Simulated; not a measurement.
# Resistivity of hcp yttrium: transport Debye temperature, temperature coefficient at 293 K and extrapolation to 100 K

## What is wanted

When hydrogen uptake in yttrium is followed by electrical resistance, the drift caused by temperature has to be subtracted. That takes the temperature coefficient near room temperature and, for a cooled cell, a rule for carrying the resistivity ρ downwards. This memo obtains both from computed phonon-limited resistivities of the hexagonal close-packed metal, averaged over the axes, and tests the rule at 100 K, a temperature left out of the fit.

## The model

The variational solution of the Boltzmann equation, with the electronic structure taken as constant near the Fermi level, gives

ρ(T) = C T ∫ (dω/ω) α²F_tr(ω) [(x/2)/sinh(x/2)]², x = ħω/k_BT

Here α²F_tr is the phonon spectrum weighted by its effect on transport, and C does not depend on temperature. With y = x/2,

(sinh y / y)² = 1 + y²/3 + 2y⁴/45 + …

and the inverse is

(y / sinh y)² = 1 − y²/3 + y⁴/15 − … = 1 − x²/12 + x⁴/240 − …

Define A = C ∫ (dω/ω) α²F_tr, and let μ₂ be the mean of (ħω/k_B)² under the weight α²F_tr/ω. Dropping the x⁴ term, which is the high-temperature approximation, leaves

ρ = AT [1 − μ₂/(12T²)]

The Bloch-Grüneisen idealisation sets α²F_tr ∝ ω⁴ up to a cutoff θ_R. With ω measured in kelvin,

μ₂ = ∫₀^θ_R ω⁵ dω / ∫₀^θ_R ω³ dω = (θ_R⁶/6)/(θ_R⁴/4) = (2/3)θ_R²

ρ = AT [1 − θ_R²/(18T²)]

The same integrals give a mean fourth power of θ_R⁴/2, so the first neglected term in the bracket is +θ_R⁴/(480T⁴).

Dividing by T makes the law a straight line. With Y = 10³ρ/T and X = 10⁶/T², ρ in µΩ cm and T in K,

Y = a + bX, a = 10³A, b = −10³Aθ_R²/(18×10⁶)

## Fit to five temperatures

The resistivities come from density-functional calculations with the PBE functional. Starting structures of one or more of the runs came from the Crystallography Open Database.

| quantity | symbol | value | unit | origin |
| --- | --- | --- | --- | --- |
| withheld temperature | T^* | 100 | K | setting of the series |
| resistivity at 150 K (from the table) | ρ_1 | 26.87 | µΩ cm | computed [1] |
| resistivity at 200 K (from the table) | ρ_2 | 37.11 | µΩ cm | computed [1] |

[1] Computed: unnamed code, DFT PBE, scalar-relativistic, plane waves, PAW.

Fitted rows; u = X less its mean, w = Y less its mean; the sums of the last two columns are S_xx and S_xy (computed: unnamed code, DFT PBE, scalar-relativistic, plane waves, PAW):

| T (K) | ρ (µΩ cm) | X | Y | u | w | u² | u·w |
| --- | --- | --- | --- | --- | --- | --- | --- |
| 150 | 26.87 | 44.444 | 179.13 | 26.2830 | −10.320 | 690.8 | −271.24 |
| 200 | 37.11 | 25.000 | 185.55 | 6.8390 | −3.900 | 46.8 | −26.67 |
| 300 | 57.36 | 11.111 | 191.20 | −7.0500 | 1.750 | 49.7 | −12.34 |
| 400 | 77.77 | 6.250 | 194.43 | −11.9110 | 4.980 | 141.9 | −59.32 |
| 500 | 98.47 | 4.000 | 196.94 | −14.1610 | 7.490 | 200.5 | −106.07 |
| sum |  | 90.805 | 947.25 |  |  | 1129.7 | −475.64 |
| mean |  | 18.1610 | 189.450 |  |  |  |  |

The least-squares slope and intercept are

b = S_xy/S_xx = −475.64/1129.7 = −0.421

a = Ȳ − bX̄ = 189.450 + 0.421 × 18.1610 = 197.096

The limiting slope of ρ against T is therefore A = 0.1971 µΩ cm/K.

Residuals of the line, Y less (intercept + slope × X) (arithmetic):

| X | Y | line | residual |
| --- | --- | --- | --- |
| 44.444 | 179.13 | 178.385 | 0.745 |
| 25.000 | 185.55 | 186.571 | −1.021 |
| 11.111 | 191.20 | 192.418 | −1.218 |
| 6.250 | 194.43 | 194.465 | −0.035 |
| 4.000 | 196.94 | 195.412 | 1.528 |

The scatter is the root of the summed squared residuals divided by n − 2 = 3:

s = 1.3

The residuals are positive at both ends and negative between, so the points are curved.

The transport Debye temperature is

θ_R = √(−18×10⁶ b/a) = √(18×10⁶ × 0.421/197.096) = 196 K

## Temperature coefficient at 293 K

ρ₂₉₃ = 293 × (197.096 − 0.421 × 10⁶/293²)/10³ = 56.31 µΩ cm

Differentiating ρ = AT + B/T, with B = 10³b, gives dρ/dT = A − B/T², and so

α₂₉₃ = (1/ρ) dρ/dT = [(197.096 + 0.421 × 10⁶/293²)/10³]/56.31 = 3.59×10⁻³/K

This is a little above 1/T, about 3.4×10⁻³/K, as it must be when ρ falls below proportionality on cooling.

## Prediction for 100 K

X\* = 10⁶/100² = 100.0

ρ\* = 100 × (197.096 − 0.421 × 100.0)/10³ = 15.50 µΩ cm

A plain line through the rows at 150 and 200 K gives

ρ\*\_lin = 37.11 + [(37.11 − 26.87)/(200 − 150)] × (100 − 200) = 16.63 µΩ cm

The standard error of Y at the withheld point is

σ_pred = s √[1 + 1/n + (X\* − X̄)²/S_xx] = 1.3 × √[1 + 1/5 + (100.0 − 18.1610)²/1129.7] = 3.5

At 100 K this corresponds to 0.35 µΩ cm. The calculations are deterministic, so it is a yardstick for the misfit, not a probability.

| quantity | estimate | reference | unit | estimate less reference |
| --- | --- | --- | --- | --- |
| ρ at 100 K, series | 15.50 | 16.22 (a) | µΩ cm | −0.72 (−4.4 %) |
| the same, straight line | 16.63 | 16.22 (a) | µΩ cm | +0.41 (+2.5 %) |
| θ_R, against the Debye temperature of the second moment of the phonon spectrum | 196 | 198 (b) | K | −2.0 (−1.0 %) |

(a) Full calculation of the withheld temperature, by the program, DFT PBE, scalar-relativistic, plane waves, PAW.

(b) Full calculation, as in [1].

The fitted law is too low by about twice the yardstick, and the plain line does better. The line errs upwards because ρ(T) is concave here, so an extended chord lies above the curve.

## Why the law misses

The hot rows tilt the fit. Between 500 and 400 K the local slope is (196.94 − 194.43)/(4.000 − 6.250), about −1.1; between 200 and 150 K it is (185.55 − 179.13)/(25.000 − 44.444), about −0.33, where the fit has −0.42. Over the distance in X from 150 to 100 K, roughly 56, that difference costs about 5 in Y, or 0.5 µΩ cm, which is most of the miss.

The neglected T⁻⁴ term has the right sign and reaches about 3% of AT at 100 K, though the fitted slope has already absorbed part of it. At 500 K it is below one part in ten thousand and cannot explain the curvature there. The temperatures outside the fit show that something else is at work.

Further members of the series, neither fitted nor withheld (outside the range of the series, or beyond five rows) (computed: unnamed code, DFT PBE, scalar-relativistic, plane waves, PAW):

| T (K) | ρ (µΩ cm) |
| --- | --- |
| 20 | 0.18 |
| 50 | 4.73 |
| 80 | 11.70 |
| 273 | 51.89 |
| 600 | 119.32 |
| 800 | 161.13 |

The ratio ρ/T is 0.1989 µΩ cm/K at 600 K and 0.2014 µΩ cm/K at 800 K, both above the fitted limit A. Between 500 and 800 K the law allows ρ/T to rise by about half a percent; the computed rise exceeds 2%. Thermal expansion is not the cause, since the lattice was harmonic at fixed volume. Nor is the scattering mesh the main cause: a coarser mesh gives nearly the same relative rise of ρ/T, about 5% from 300 to 800 K. That leaves, as the likely cause, an electronic structure that varies within k_BT of the Fermi level, which the law takes as constant.

The agreement of θ_R with the Debye temperature of the phonon spectrum is therefore partly luck. The cold-end slope alone would lower θ_R by something like a tenth, less after allowance for the T⁻⁴ term. The two temperatures also weight the modes differently and need not coincide.

## The answer and its doubt

For the phonon part at 293 K, α = 3.6×10⁻³/K is sound within this calculation. The computed values at 273 and 300 K give dρ/dT of about 0.20 µΩ cm/K, as the fit does. The fitted ρ₂₉₃ is probably high by about 0.4 µΩ cm, judging by the residual at 300 K. An error that scales the computed resistivity by the same factor at every temperature would cancel from α and θ_R, but not from ρ. The absolute values are not converged: between the two scattering meshes tried, ρ changes by more than a tenth.

At 100 K the directly computed value should be used in place of the fit, with the same reservation about its absolute size. The truncated law should not be taken lower: it reaches zero near 46 K, where the resistivity is still finite.

To do better, the full integral should be evaluated with the computed α²F_tr, and the resistivity repeated on denser meshes; the phonon mesh here was only 3×3×2. For a real sample, measurements near 4, 273 and 300 K would supply the residual resistivity and the actual slope.

## Use in a hydrogen-uptake experiment

A drift of 10 K near room temperature changes the phonon resistivity by about 3.6%. If α is uncertain by a tenth, the correction leaves an error of about 0.4% in resistance, which is acceptable when the hydrogen signal is several percent.

Defects add a residual resistivity ρ₀ that hardly changes with temperature, so the coefficient of the sample becomes

α_sample = (dρ/dT)/(ρ + ρ₀) = αρ/(ρ + ρ₀)

A residual of 6 µΩ cm already lowers it by about a tenth. Yttrium also conducts differently along and across the hexagonal axis, so the averaged ρ does not describe a textured film. For signals below 1%, the coefficient should be measured on the sample itself before hydrogen is admitted.

Wall times in the study that this comes from, which may hold more runs than are used here (PBE, Y, 2 atoms, cutoff 420 eV), all on 4 threads of Arm Neoverse V1, shared host:

| run | k-mesh | q-mesh | dense mesh | wall time |
| --- | --- | --- | --- | --- |
| cell relaxation | 9×9×6 | – | – | 3 s |
| DFPT phonons and electron-phonon coupling | 12×12×6 | 3×3×2 | 18×18×12 | 5.5 min |
